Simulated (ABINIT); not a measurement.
# AlN (P6_3/mmc): G0W0 in ABINIT against the screening cutoff in the self-energy, part 2 of 2

Wanted: the cheapest screening cutoff in the self-energy that holds the gap of AlN (P6_3/mmc).

ABINIT 10.8.3; LDA and many-body steps on it, plane waves. Known limits of the many-body steps: not at the basis limit; coarse k mesh.

So far. Step 2 (Screening, 3×3×2 mesh, 72 bands, screening to 176.9 eV): Local fields lower ε∞ by 9 %. On a Γ-centred mesh this coarse the value itself is usually too large, while a short band sum pulls it down. Step 5 (2.3 Ha): The gap on the mesh goes from 3.30 eV to 4.32 eV, a correction of +1.03 eV.

## (6) 3.2 Ha

Level of this step: G0W0 on LDA, plane waves, norm-conserving pseudopotentials (ABINIT).

The input, run.abi:

```
acell 3*1.0 Angstrom
rprim 
  3.312115741816 -0.000000000004 0.000000000000
  -1.656057870905 2.868376372688 0.000000000000
  0.000000000000 0.000000000000 4.187563000000
ntypat 2
znucl 13 7
natom 4
typat 1 1 2 2
xred 
  0.333333333333 0.666666666667 0.750000000000
  0.666666666667 0.333333333333 0.250000000000
  0.333333333333 0.666666666667 0.250000000000
  0.666666666667 0.333333333333 0.750000000000
pp_dirpath "pseudos"
pseudos "Al.upf, N.upf"
ecut 36
ngkpt 3 3 2
nshiftk 1
shiftk 0 0 0
kptopt 1
chksymbreak 0
istwfk *1
occopt 1
irdwfk 1
optdriver 4
nband 72
gwcalctyp 0
ecutsigx 36
symsigma 1
nkptgw 1
kptgw 
  0.0000000000 0.0000000000 0.0000000000
bdgw 
  6 10
ecuteps 3.2
irdscr 1
ppmodel 1
indata_prefix "in"
outdata_prefix "out"
tmpdata_prefix "tmp"
```

Command:

```sh
$ OMP_NUM_THREADS=1 mpirun -n 4 abinit run.abi > log
```

The log of the run:

```text
.Version 10.8.3 of ABINIT. v10.8.2 released Aug 2026.

 Symmetries : space group P6_3/m m c (#194); Bravais hP (primitive hexag.)
[... echo of the input left out ...]
== DATASET  1 ==================================================================
-   mpi_nproc: 4, omp_nthreads: 1 (-1 if OMP is not activated)

--- !DatasetInfo
iteration_state: {dtset: 1, }
dimensions: {natom: 4, nkpt: 6, mband: 72, nsppol: 1, nspinor: 1, nspden: 1, mpw: 2794, }
cutoff_energies: {ecut:  36.0, pawecutdg:  -1.0, }
[...]
8   7.479 -17.371 -20.916   3.245   0.800  -0.250 -17.610  -0.240   7.239
        9  10.777 -12.544  -7.617  -3.872   0.824  -0.214 -11.675   0.869  11.645
       10  11.740 -10.531  -5.315  -4.071   0.832  -0.202  -9.578   0.952  12.692

== END DATASET(S) ==============================================================
================================================================================

 -outvars: echo values of variables after computation  --------
           etotal      0.0000000000E+00
            nband          72
             nkpt           6
          spgroup         194
 [... the other variables as echoed above ...]

 Calculation completed.
```

It took 2.1 s on 4 MPI ranks of Arm Neoverse V2, shared host; peak memory 0.11 GiB; 8.1 s of CPU time.

This step gave:

```
G0W0 gap on the points computed              : 4.406 eV
starting gap on the mesh                     : 3.298 eV
k of the valence top                         : 0, 0, 0
k of the conduction bottom                   : 0, 0, 0
least direct G0W0 gap on the computed points : 4.406 eV
```

Against the run before, the gap moves by +0.082 eV.

## (7) 4.9 Ha

run.abi: that of step 6 with these lines changed.

```diff
@@ -35,3 +35,3 @@
   6 10
-ecuteps 3.2
+ecuteps 4.9
 irdscr 1
```

The log of the run:

```text
.Version 10.8.3 of ABINIT. v10.8.2 released Aug 2026.

 Symmetries : space group P6_3/m m c (#194); Bravais hP (primitive hexag.)
[... echo of the input left out ...]
== DATASET  1 ==================================================================
-   mpi_nproc: 4, omp_nthreads: 1 (-1 if OMP is not activated)

--- !DatasetInfo
iteration_state: {dtset: 1, }
dimensions: {natom: 4, nkpt: 6, mband: 72, nsppol: 1, nspinor: 1, nspden: 1, mpw: 2794, }
cutoff_energies: {ecut:  36.0, pawecutdg:  -1.0, }
[...]
8   7.479 -17.371 -20.916   3.171   0.796  -0.257 -17.668  -0.297   7.182
        9  10.777 -12.544  -7.617  -3.817   0.819  -0.220 -11.635   0.909  11.686
       10  11.740 -10.531  -5.315  -4.083   0.831  -0.203  -9.589   0.941  12.681

== END DATASET(S) ==============================================================
================================================================================

 -outvars: echo values of variables after computation  --------
           etotal      0.0000000000E+00
            nband          72
             nkpt           6
          spgroup         194
 [... the other variables as echoed above ...]

 Calculation completed.
```

Elapsed: 2.3 s, on 4 MPI ranks; peak memory 0.11 GiB; 8.8 s of CPU time.

Numbers from this step:

```
G0W0 gap on the points computed              : 4.504 eV
starting gap on the mesh                     : 3.298 eV
k of the valence top                         : 0, 0, 0
k of the conduction bottom                   : 0, 0, 0
least direct G0W0 gap on the computed points : 4.504 eV
```

Against the run before, the gap moves by +0.098 eV.

## (8) 6.5 Ha

run.abi: that of step 7 with these lines changed.

```diff
@@ -35,3 +35,3 @@
   6 10
-ecuteps 4.9
+ecuteps 6.5
 irdscr 1
```

The log of the run:

```text
.Version 10.8.3 of ABINIT. v10.8.2 released Aug 2026.

 Symmetries : space group P6_3/m m c (#194); Bravais hP (primitive hexag.)
[... echo of the input left out ...]
== DATASET  1 ==================================================================
-   mpi_nproc: 4, omp_nthreads: 1 (-1 if OMP is not activated)

--- !DatasetInfo
iteration_state: {dtset: 1, }
dimensions: {natom: 4, nkpt: 6, mband: 72, nsppol: 1, nspinor: 1, nspden: 1, mpw: 2794, }
cutoff_energies: {ecut:  36.0, pawecutdg:  -1.0, }
[...]
8   7.479 -17.371 -20.916   3.156   0.793  -0.261 -17.679  -0.309   7.170
        9  10.777 -12.544  -7.617  -3.810   0.817  -0.224 -11.632   0.912  11.689
       10  11.740 -10.531  -5.315  -4.077   0.830  -0.204  -9.586   0.945  12.685

== END DATASET(S) ==============================================================
================================================================================

 -outvars: echo values of variables after computation  --------
           etotal      0.0000000000E+00
            nband          72
             nkpt           6
          spgroup         194
 [... the other variables as echoed above ...]

 Calculation completed.
```

Elapsed: 3 s, on 4 MPI ranks; peak memory 0.13 GiB; 12 s of CPU time.

Numbers from this step:

```yaml
g0w0_gap_on_the_points_computed: 4.519 eV
starting_gap_on_the_mesh: 3.298 eV
k_of_the_valence_top: 0, 0, 0
k_of_the_conduction_bottom: 0, 0, 0
least_direct_g0w0_gap_on_the_computed_points: 4.519 eV
```

Against the run before, the gap moves by +0.015 eV.

## (9) Side by side

Times are wall times on 4 MPI ranks of Arm Neoverse V2, shared host, good to a factor of about two. A run's time includes the screening step that it read.

| run | mesh | bands | screening cutoff (eV) | DFT gap (eV) | gap on the mesh (eV) | direct (eV) | ε∞ used | time |
| --- | --- | --- | --- | --- | --- | --- | --- | --- |
| 0.7 Ha | 3×3×2 | 72 | 19 | 3.298 | 4.855 | 4.855 | 4.81 | 6.4 s |
| 1.3 Ha | 3×3×2 | 72 | 35.4 | 3.298 | 4.328 | 4.328 | 4.81 | 6.4 s |
| 2.3 Ha | 3×3×2 | 72 | 62.6 | 3.298 | 4.324 | 4.324 | 4.81 | 6.4 s |
| 3.2 Ha | 3×3×2 | 72 | 87.1 | 3.298 | 4.406 | 4.406 | 4.81 | 6.5 s |
| 4.9 Ha | 3×3×2 | 72 | 133.3 | 3.298 | 4.504 | 4.504 | 4.81 | 6.7 s |
| 6.5 Ha | 3×3×2 | 72 | 176.9 | 3.298 | 4.519 | 4.519 | 4.81 | 7.4 s |

## (10) Summary of results

| Quantity | Value |
| --- | --- |
| 0.7 Ha | 4.855 eV |
| 1.3 Ha | 4.328 eV |
| 2.3 Ha | 4.324 eV |
| 3.2 Ha | 4.406 eV |
| 4.9 Ha | 4.504 eV |
| 6.5 Ha | 4.519 eV |
| known limits | not at the basis limit; coarse k mesh |

What this shows: The setting moved: screening cutoff in the self-energy. From 0.7 Ha to 6.5 Ha the gap moves by −0.34 eV, not steadily: it passes through 4.32 eV. The last step still moves it by +0.015 eV. Bands and screening cutoff are coupled, so a series along one setting does not show full convergence. Bands and cutoff are finite, so the gap is not at the basis limit. The miss can reach some tenths of an eV and take either sign; the mesh is an error of its own. In the G0W0 runs levels were corrected at 1 k point alone, so a gap called «on the mesh» is the least over those, and an edge elsewhere would be missed. The 3×3×2 mesh is coarse for this cell, which bears on the long-range parts of exchange and screening.

[Paths, hosts, dates, memory and timing lines, banners, echoed tables and standing remarks are left out of the program output.]

[Logs are printed without paths, hosts, clocks, repeated set-up lines and the standing remarks that a program may print on its own settings, such as how far it seeks lower states.]

[Runs of the session that timed out or met a known fault of the program may be left out.]

[Hosts, paths, dates, database ids (printed as entryN), source tags and the programs' standing remarks are cut or masked in the printed files.]

[G0W0 gaps are taken among the corrected bands and points alone; a level outside them can change the order at an edge.]

[Where the unnamed code stands beside ABINIT at settings called matched, ABINIT's density can come from a denser mesh and the files from another edition; pairs whose starting gaps differed by over 0.03 eV were left out, so agreement reads better than it is.]
